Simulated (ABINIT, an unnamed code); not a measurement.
# KCl (Sylvite): one GW calculation in two programs, part 2 of 2

Wanted: a cross-check of GW on KCl (Sylvite) between programs and kinds of potentials.

ABINIT 10.8.3 and the unnamed code; PBE and many-body steps on it, plane waves. Known limits of the many-body steps: not at the basis limit.

So far. Step 3 (Screening, 4×4×4 mesh, 469 bands, screening to 283 eV): Local fields lower ε∞ by 16 %. Step 4 (ABINIT, norm-conserving, Godby-Needs plasmon pole): The gap on the mesh goes from 5.19 eV to 8.20 eV, a correction of +3.01 eV.

## 6. ABINIT, norm-conserving, contour deformation

This step: G0W0 on PBE, plane waves, norm-conserving pseudopotentials.

run.abi

```
acell 3*1.0 Angstrom
rprim 
  -0.000000000000 3.146470000000 3.146470000000
  3.146470000000 0.000000000000 3.146470000000
  3.146470000000 3.146470000000 -0.000000000000
ntypat 2
znucl 19 17
natom 2
typat 1 2
xred 
  0.000000000000 0.000000000000 0.000000000000
  0.500000000000 0.500000000000 0.500000000000
pp_dirpath "pseudos"
pseudos "K.upf, Cl.upf"
ecut 33
ngkpt 4 4 4
nshiftk 1
shiftk 0 0 0
kptopt 1
chksymbreak 0
istwfk *1
occopt 1
irdwfk 1
optdriver 4
nband 469
gwcalctyp 2
ecutsigx 33
symsigma 1
nkptgw 1
kptgw 
  0.0000000000 0.0000000000 0.0000000000
bdgw 
  6 12
ecuteps 10.4
irdscr 1
gwmem 01
indata_prefix "in"
outdata_prefix "out"
tmpdata_prefix "tmp"
```

Launch:

```bash
> OMP_NUM_THREADS=1 mpirun -n 4 abinit run.abi > log
```

Numbers of over 12 decimals in the logs are rounded to 6 here.

What it wrote:

```text
.Version 10.8.3 of ABINIT. v10.8.2 released Aug 2026.

 Symmetries : space group Fm -3 m (#225); Bravais cF (face-center cubic)
[... echo of the input left out ...]
== DATASET  1 ==================================================================
-   mpi_nproc: 4, omp_nthreads: 1 (-1 if OMP is not activated)

--- !DatasetInfo
iteration_state: {dtset: 1, }
dimensions: {natom: 2, nkpt: 8, mband: 469, nsppol: 1, nspinor: 1, nspden: 1, mpw: 3839, }
cutoff_energies: {ecut:  33.0, pawecutdg:  -1.0, }
electrons: {nelect:   1.60000000E+01, charge:   0.00000000E+00, occopt:   1.00000000E+00, tsmear:   1.00000000E-02, }

 SIGMA: Calculation of the GW corrections

 Based on a program developped by R.W. Godby, V. Olevano, G. Onida, and L. Reining.
 Incorporated in ABINIT by V. Olevano, G.-M. Rignanese, and M. Torrent.
.Using double precision arithmetic ; gwpc =  8

[... cell and pseudopotentials left out ...]
--------------------------------------------------------------------------------

 ==== K-mesh for the wavefunctions ====
 Number of points in the irreducible wedge :     8
[... list of points left out ...]
 Together with 48 symmetry operations and time-reversal symmetry
 yields    64 points in the full Brillouin Zone.

 ==== Q-mesh for screening function ====
 Number of points in the irreducible wedge :     8
[... list of points left out ...]
 Together with 48 symmetry operations and time-reversal symmetry
 yields    64 points in the full Brillouin Zone.

 vcoul_init : cutoff-mode = AUXILIARY_FUNCTION
 q-points for optical limit:   1
     1)      0.000010    0.000020    0.000030
 setmesh: FFT mesh size selected  =    45x   45x   45
          total number of points  =        91125

 Number of electrons calculated from density =   16.0000; Expected =   16.0000
[...]
number of symmetry operations                      48
 number of k-points in BZ                           64
 number of q-points in BZ                           64
 number of frequencies for dSigma/dE                 9
 frequency step for dSigma/dE [eV]                0.25
 number of omega for Sigma on real axis              0
 max omega for Sigma on real axis  [eV]           0.00
 zcut for avoiding poles [eV]                     0.10

 EPSILON^-1 parameters (SCR file):
 dimension of the eps^-1 matrix on file            645
 dimension of the eps^-1 matrix used               645
 number of plane-waves for wavefunctions          3839
 number of bands                                   469
 number of q-points in IBZ                           8
 number of frequencies                              24
 number of real frequencies                         16
 number of imag frequencies                          8

 matrix elements of self-energy operator (all in [eV])

 Perturbative Calculation

--- !SelfEnergy_ee
iteration_state: {dtset: 1, }
kpoint     : [   0.000,    0.000,    0.000, ]
spin       : 1
KS_gap     :    5.190
QP_gap     :    8.124
Delta_QP_KS:    2.934
data: !SigmaeeData |
     Band     E0 <VxcDFT>   SigX SigC(E0)      Z dSigC/dE  Sig(E)    E-E0       E
        6  -0.231 -14.148 -18.664   1.603   0.792  -0.263 -16.454  -2.307  -2.538
        6   0.000   0.000   0.000   0.000   0.000   0.000   0.000   0.000   0.000
        7  -0.231 -14.148 -18.664   1.603   0.792  -0.263 -16.454  -2.307  -2.538
[...]
12   8.135  -8.956  -4.051  -3.125   0.856  -0.168  -7.432   1.524   9.659
       12   0.000   0.000   0.000  -0.001   0.000   0.000  -0.001  -0.001  -0.001

== END DATASET(S) ==============================================================
================================================================================

 -outvars: echo values of variables after computation  --------
           etotal      0.0000000000E+00
            nband         469
             nkpt           8
          spgroup         225
 [... the other variables as echoed above ...]

 Calculation completed.
```

Numbers from this step:

- G0W0 gap on the points computed: 8.124 eV
- starting gap on the mesh: 5.190 eV
- k of the valence top: 0, 0, 0
- k of the conduction bottom: 0, 0, 0
- Z at the valence top: 0.792
- Z at the conduction bottom: 0.865
- least direct G0W0 gap on the computed points: 8.124 eV

Against G0W0 in ABINIT (4×4×4 mesh, 469 bands, screening to 283 eV, Godby-Needs plasmon pole), the gap moves by −0.079 eV.

## 7. The unnamed code, norm-conserving, Godby-Needs plasmon pole

This step: unnamed code; G0W0 on PBE, plane waves, norm-conserving pseudopotentials.

Now the one-shot GW correction: screening in the RPA, then the self-energy of the levels asked for.

input.yaml

```yaml
crystal:
  lattice:
    - [0.0, 3.14647, 3.14647]
    - [3.14647, 0.0, 3.14647]
    - [3.14647, 3.14647, 0.0]
  atoms:
    - { symbol: K, position: [0.0, 0.0, 0.0] }
    - { symbol: Cl, position: [0.5, 0.5, 0.5] }
kpoints:
  mp_grid: { grid: [4, 4, 4] }
hamiltonian:
  xc: pbe
  pseudopotentials: { kind: nc, accuracy: standard }
scf:
  occupations: { method: fixed }
gw:
  n_empty_bands: 461
  ecut_chi: 283.0
  qp_bands: [v2, c2]
  qp_kpoints: [[0.0, 0.0, 0.0]]
  screening: { model: godby_needs }
  pair_densities: pseudo
  plasmon_pole_fit_frequency: 18.8177
basis:
  ecutwfc: 897.98
```

Launch:

```bash
> dft run input.yaml --threads 4 --pin off --max-ram 14745MiB --backend cpu --events-out ev --progress --plain --runs-dir out
```

What it wrote:

```text
Warning: basis.ecutwfc = 897.98 eV is below the records' recommended 1006.821291 eV, and the density's cutoff is lower with it unless basis.ecutrho_ratio is high enough to keep the records' density cutoff: compare with a run at a higher cutoff
Engine: dft, x86_64-unknown-linux-gnu
Pseudopotentials: kind: nc
Pseudopotential: K, nc, valence charge 9, recommended cutoff 1006.821291 eV (normal), K.nc.paw (PseudoDojo's, or run here from an input of PseudoDojo's; its table is named by hamiltonian.pseudopotentials.accuracy)
Pseudopotential: Cl, nc, valence charge 7, recommended cutoff 789.130201 eV (normal), Cl.nc.paw (PseudoDojo's, or run here from an input of PseudoDojo's; its table is named by hamiltonian.pseudopotentials.accuracy)
Functional definition: PBE
  parameter kappa = 0.804
  parameter beta = 0.066725
  exchange = pbe_x(kappa = kappa, mu = beta*pi^2/3)
  correlation = pbe_c(beta = beta)
Crystal: 2 atoms, lattice volume = 62.302 Å³
Basis set: ecut = 897.98 eV, 3839 PW (Γ)
Bands: 12, of which v1, the nominal top of the filled ones, is band 8 counted from 1 (7 counted from 0)
Symmetry: 48 space group operations
Space group: Fm-3m (ITA 225), of the structure as read, at distance tolerance 4.0e-5 Å
k-points: 8 of 64
Non-local potential: K, projectors of the file, l = 0: 2, l = 1: 2, l = 2: 2
Non-local potential: Cl, projectors of the file, l = 0: 2, l = 1: 2, l = 2: 2
Initial density: superposition of atomic densities (chi_scale 0.1, normalization cell, long waves kept (reshape's long-wave potential 0.00 eV rms))
Initial wavefunctions: pseudopotential atomic-orbital guess
Functional: x = pbe(κ = 0.804, μ = 0.219515), c = pbe(β = 0.066725)
SCF iter   1: F=—  HF=-1268.833508 eV  |F-HF|=—  |Δ(HF+E_count)|=         —  Δρ=4.58e-2  dr2=1.99e0  ethr=3.10e-3  ⟨swp⟩=6.8  Hψ=620  notcnv=0  defer=14
preconditioner: auto → none  [insulator: Δε(μ)=3.853 eV  Ē_g=15.141 eV  n_scr=14 (ndim 8)  ℏωp=17.6 eV  f_vac=0.000  ε∞_Penn≈2.4]
SCF iter   2: F=—  HF=-1268.018710 eV  |F-HF|=—  |Δ(HF+E_count)|=   8.15e-1  Δρ=1.14e-2  dr2=1.23e-1  ethr=3.10e-3  ⟨swp⟩=4.2  Hψ=311  notcnv=0  defer=11
SCF iter   3: F=—  HF=-1267.999294 eV  |F-HF|=—  |Δ(HF+E_count)|=   1.94e-2  Δρ=4.63e-3  dr2=1.35e-2  ethr=7.71e-4  ⟨swp⟩=2.6  Hψ=154  notcnv=0  defer=14
SCF iter   4: F=—  HF=-1268.005077 eV  |F-HF|=—  |Δ(HF+E_count)|=   5.78e-3  Δρ=1.33e-3  dr2=1.23e-3  ethr=8.43e-5  ⟨swp⟩=3.8  Hψ=170  notcnv=0  defer=15
SCF iter   5: F=—  HF=-1268.006257 eV  |F-HF|=—  |Δ(HF+E_count)|=   1.18e-3  Δρ=1.30e-4  dr2=1.33e-5  ethr=7.68e-6  ⟨swp⟩=4.1  Hψ=182  notcnv=0  defer=14
SCF iter   6: F=—  HF=-1268.006290 eV  |F-HF|=—  |Δ(HF+E_count)|=   3.24e-5  Δρ=1.38e-5  dr2=1.59e-7  ethr=8.29e-8  ⟨swp⟩=2.4  Hψ=184  notcnv=0  defer=14
SCF iter   7: F=-1268.006290 eV  HF=-1268.006290 eV  |F-HF|=1.93e-10  |Δ(HF+E_count)|=   3.04e-8  Δρ=2.17e-6  dr2=2.47e-9  ethr=6.25e-10  ⟨swp⟩=8.5  Hψ=639  notcnv=0
SCF 1 converged in 7 iterations: F = -1268.006290 eV  dr2 = 2.47e-9
NSCF: frozen V_eff on 8 k-points
G₀W₀ screening: q 1/8
[... further progress lines ...]
NSCF: frozen V_eff on 1 k-points
SCF converged after 7 iterations
Free energy (F): -1268.006290 eV
Harris-Foulkes:  -1268.006290 eV  (|F-HF|=1.93e-10)
Internal energy: -1268.006290 eV  (E = F + TS)
E sigma→0 (E₀):  -1268.006290 eV
Fermi energy:    0.904984 eV
--- Per-component energies (eV) ---
  E_band       = -130.742822
  E_kinetic    = 433.150327
  E_local      = -1010.249863  (includes V_loc(G=0)·N_el)
  E_nonlocal   = 175.199900
  E_hartree    = 270.543362
  E_xc         = -297.629369
  E_vxc        = -269.930149  (∫ρ·V_xc dr)
  E_ewald      = -839.020646
  E_smearing   = -0.000000  (= −TS)
  E_closure    = 0.000000  (closes the sum)
  Σ components = -1268.006290   (vs F -1268.006290, Δ=0.00e0)
--- Band table (eV; the first three rows and the last of 8) ---
  k-point 0: bands = [... 4 lower, -9.7515, 0.9050, 0.9050, 0.9050, 6.0943, 9.2711, 9.2711, 9.2711]
  k-point 1: bands = [... 4 lower, -9.6256, 0.3194, 0.7368, 0.7368, 7.3501, 9.0631, 10.0165, 10.0165]
  k-point 2: bands = [... 4 lower, -9.5114, -0.1469, 0.5801, 0.5801, 8.4872, 9.5077, 11.4054, 11.4054]
  k-point 7: bands = [... 4 lower, -9.6624, 0.4190, 0.4331, 0.4331, 8.9352, 8.9352, 10.3449, 10.7592]
--- G₀W₀: ω_p = 18.8177 eV, 64 q-points, 461 empty bands' worth ---
  eigenvalues of the whole cell's RPA ε∞ on this k-mesh (on a slab, of 1 + 4πα/V) = 2.1727, 2.1727, 2.1727; static W/v taken at q = 0 is 0.460257
  GN-PPA: 9835160/29186031 pairs with Re ω̃² < 0 across q-mesh
  bands read: the sum over 469 bands ends inside a degenerate multiplet in 1 slot, whose members it reads at an even weight; the widest, k=2: bands 469 to 470 (counted from 1) at 1/2 each
    ik  band        ε_KS         Σx   Σc(E_QP)       V_xc       Z   E_QP_lin       E_QP  E_QP is
     0     7      0.9050   -18.7680     2.2023   -14.1474  0.8058    -1.5343    -1.5132  root
     0     8      0.9050   -18.7680     2.2023   -14.1474  0.8058    -1.5343    -1.5132  root
     0     9      6.0943    -3.2455    -3.1065    -6.9549  0.8716     6.6990     6.6973  root
     0    10      9.2711    -4.0512    -3.4027    -8.9566  0.8684    10.7899    10.7738  root
```

Run time: 40 s. Hardware: 4 threads; peak memory 1.9 GiB; 2.5 min of CPU time.

Numbers from this step:

```yaml
g0w0_gap_on_the_points_computed: 8.211 eV
starting_gap_on_the_mesh: 5.189 eV
z_at_the_valence_top: 0.8058
z_at_the_conduction_bottom: 0.8716
k_of_the_valence_top: 0, 0, 0
k_of_the_conduction_bottom: 0, 0, 0
gap_by_the_linearised_equation: 8.233 eV
```

Against G0W0 in ABINIT (4×4×4 mesh, 469 bands, screening to 283 eV, Godby-Needs plasmon pole), the gap moves by +0.008 eV.

## 8. The unnamed code, PAW, contour deformation

This step: G0W0 on PBE, plane waves, PAW.

input.yaml, the sections that differ from step 7:

```yaml
hamiltonian:
  xc: pbe
gw:
  n_empty_bands: 461
  ecut_chi: 283.0
  qp_bands: [v2, c2]
  qp_kpoints: [[0.0, 0.0, 0.0]]
  screening: { model: contour_deformation }
# crystal, kpoints, scf: as in step 7
# basis: removed
```

What it wrote:

```text
[...]
Crystal: 2 atoms, lattice volume = 62.302 Å³
Basis set: ecut = 420 eV, 1243 PW (Γ)
Bands: 12, of which v1, the nominal top of the filled ones, is band 8 counted from 1 (7 counted from 0)
Symmetry: 48 space group operations
[...]
k-points: 8 of 64
[...]
SCF iter   1: F=—  HF=-2621.220130 eV  |F-HF|=—  |Δ(HF+E_count)|=         —  Δρ=2.11e-4  dr2=1.54e-5  ethr=1.77e-3  ⟨swp⟩=4.4  Hψ=520  notcnv=0  defer=12
[...]
SCF iter   6: F=-2621.219872 eV  HF=-2621.219872 eV  |F-HF|=3.07e-8  |Δ(HF+E_count)|=   1.20e-7  Δρ=6.80e-6  dr2=3.83e-8  ethr=6.25e-10  ⟨swp⟩=4.4  Hψ=435  notcnv=0
SCF 1 converged in 6 iterations: F = -2621.219872 eV  dr2 = 3.83e-8
[...]
NSCF: frozen V_eff on 8 k-points
G₀W₀ screening: q 1/8
[... further progress lines ...]
[...]
SCF converged after 6 iterations
Free energy (F): -2621.219872 eV
[...]
Internal energy: -2621.219872 eV  (E = F + TS)
E sigma→0 (E₀):  -2621.219872 eV
Fermi energy:    0.853681 eV
[...]
--- Band table (eV; the first three rows and the last of 8) ---
  k-point 0: bands = [... 4 lower, -9.7997, 0.8537, 0.8537, 0.8537, 6.0426, 9.2168, 9.2168, 9.2168]
  k-point 1: bands = [... 4 lower, -9.6738, 0.2677, 0.6853, 0.6853, 7.2988, 9.0094, 9.9621, 9.9621]
  k-point 2: bands = [... 4 lower, -9.5596, -0.1989, 0.5285, 0.5285, 8.4347, 9.4560, 11.3516, 11.3516]
  k-point 7: bands = [... 4 lower, -9.7107, 0.3673, 0.3817, 0.3817, 8.8818, 8.8818, 10.2917, 10.7063]
--- G₀W₀: contour deformation, 6 samples at zero and on the imaginary axis and 2 off it, 64 q-points, 461 empty bands' worth ---
[...]
0     7      0.8537   -20.8086     2.2057   -16.3627  0.7987    -1.4507    -1.3866  root
     0     8      0.8537   -20.8086     2.2057   -16.3627  0.7987    -1.4507    -1.3866  root
     0     9      6.0426    -4.2173    -3.0925    -7.9235  0.8675     6.6589     6.6563  root
     0    10      9.2168    -4.2390    -3.4446    -9.1828  0.8597    10.7359    10.7159  root
```

Elapsed: 46 s, on 4 threads; peak memory 0.91 GiB; 2.8 min of CPU time.

This step gave:

- G0W0 gap on the points computed: 8.043 eV
- starting gap on the mesh: 5.189 eV
- Z at the valence top: 0.7987
- Z at the conduction bottom: 0.8675
- k of the valence top: 0, 0, 0
- k of the conduction bottom: 0, 0, 0
- gap by the linearised equation: 8.110 eV

Against G0W0 in ABINIT (4×4×4 mesh, 469 bands, screening to 283 eV, contour deformation), the gap moves by −0.081 eV.

## 9. The unnamed code, norm-conserving, contour deformation

This step: G0W0 on PBE, plane waves, norm-conserving pseudopotentials.

Changes to input.yaml since step 8:

```diff
@@ -12,2 +12,3 @@
   xc: pbe
+  pseudopotentials: { kind: nc, accuracy: standard }
 scf:
@@ -20 +21,4 @@
   screening: { model: contour_deformation }
+  pair_densities: pseudo
+basis:
+  ecutwfc: 897.98
```

What it wrote:

```text
[...]
Crystal: 2 atoms, lattice volume = 62.302 Å³
Basis set: ecut = 897.98 eV, 3839 PW (Γ)
Bands: 12, of which v1, the nominal top of the filled ones, is band 8 counted from 1 (7 counted from 0)
Symmetry: 48 space group operations
[...]
k-points: 8 of 64
[...]
k-point 7: bands = [... 4 lower, -9.6624, 0.4190, 0.4331, 0.4331, 8.9352, 8.9352, 10.3449, 10.7592]
[...]
0     7      0.9050   -18.7680     2.1736   -14.1474  0.7963    -1.6204    -1.5419  root
     0     8      0.9050   -18.7680     2.1736   -14.1474  0.7963    -1.6204    -1.5419  root
     0     9      6.0943    -3.2455    -3.1381    -6.9549  0.8667     6.6679     6.6657  root
     0    10      9.2711    -4.0512    -3.4699    -8.9566  0.8589    10.7248    10.7067  root
[key lines of the parts left out:]
SCF converged after 7 iterations
Free energy (F): -1268.006290 eV
Fermi energy:    0.904984 eV
```

The job ended after 54 s (4 threads; peak memory 1.9 GiB).

Numbers from this step:

```
G0W0 gap on the points computed : 8.208 eV
starting gap on the mesh        : 5.189 eV
k of the valence top            : 0, 0, 0
k of the conduction bottom      : 0, 0, 0
gap by the linearised equation  : 8.288 eV
```

Against G0W0 in ABINIT (4×4×4 mesh, 469 bands, screening to 283 eV, contour deformation), the gap moves by +0.084 eV.

## 10. Side by side

Times are wall times on the hardware named with each run, good to a factor of about two.

```csv
run,mesh,bands,screening cutoff (eV),DFT gap (eV),gap on the mesh (eV),direct (eV),ε∞ used,time
"ABINIT, norm-conserving, Godby-Needs plasmon pole",4×4×4,469,283,5.190,8.203,8.203,2.18,-
"ABINIT, norm-conserving, contour deformation",4×4×4,469,283,5.190,8.124,8.124,2.20,-
"unnamed code, norm-conserving, Godby-Needs plasmon pole",4×4×4,469,283,5.189,8.211,-,2.17,40 s
"unnamed code, PAW, contour deformation",4×4×4,469,283,5.189,8.043,-,2.17,46 s
"unnamed code, norm-conserving, contour deformation",4×4×4,469,283,5.189,8.208,-,2.17,54 s
```

## 11. Outcome

```yaml
abinit_norm_conserving_godby_needs_plasmon_pole: 8.203 eV
abinit_norm_conserving_contour_deformation: 8.124 eV
dft_norm_conserving_godby_needs_plasmon_pole: 8.211 eV
dft_paw_contour_deformation: 8.043 eV
dft_norm_conserving_contour_deformation: 8.208 eV
known_limits: not at the basis limit
```

In words: unnamed code, norm-conserving, Godby-Needs plasmon pole lies +0.008 eV from ABINIT, norm-conserving, Godby-Needs plasmon pole; the starts differ by −0.0003 eV and the shifts by +0.008 eV. The unnamed code solves the quasiparticle equation for its root while ABINIT linearises it; linearised, the unnamed code gives 8.233 eV, +0.030 eV from ABINIT. The unnamed code, PAW, contour deformation lies −0.081 eV from ABINIT, norm-conserving, contour deformation; the starts differ by −0.001 eV and the shifts by −0.081 eV. The unnamed code solves the quasiparticle equation for its root while ABINIT linearises it; linearised, the unnamed code gives 8.110 eV, −0.014 eV from ABINIT. The unnamed code, norm-conserving, contour deformation lies +0.084 eV from ABINIT, norm-conserving, contour deformation; the starts differ by −0.0003 eV and the shifts by +0.084 eV. The unnamed code solves the quasiparticle equation for its root while ABINIT linearises it; linearised, the unnamed code gives 8.288 eV, +0.164 eV from ABINIT. Rows with PAW differ in potentials and in the treatment of core-valence exchange; only pairs with norm-conserving files and the same frequency model test the programs themselves. The unnamed code builds its density on the GW mesh itself and its time holds the whole chain; ABINIT read a density from a denser mesh. Bands and cutoff are finite, so the gap is not at the basis limit. The miss can reach some tenths of an eV and take either sign; the mesh is an error of its own. In the G0W0 runs levels were corrected at 1 k point alone, so a gap called «on the mesh» is the least over those, and an edge elsewhere would be missed.

[Paths, hosts, dates, memory and timing lines, banners, echoed tables and standing remarks are left out of the program output.]

[Logs are printed without paths, hosts, clocks, repeated set-up lines and the standing remarks that a program may print on its own settings, such as how far it seeks lower states.]

[Runs of the session that timed out or met a known fault of the program may be left out.]

[Hosts, paths, dates, database ids (printed as entryN), source tags and the programs' standing remarks are cut or masked in the printed files.]

[G0W0 gaps are taken among the corrected bands and points alone; a level outside them can change the order at an edge.]

[Where the unnamed code stands beside ABINIT at settings called matched, ABINIT's density can come from a denser mesh and the files from another edition; pairs whose starting gaps differed by over 0.03 eV were left out, so agreement reads better than it is.]
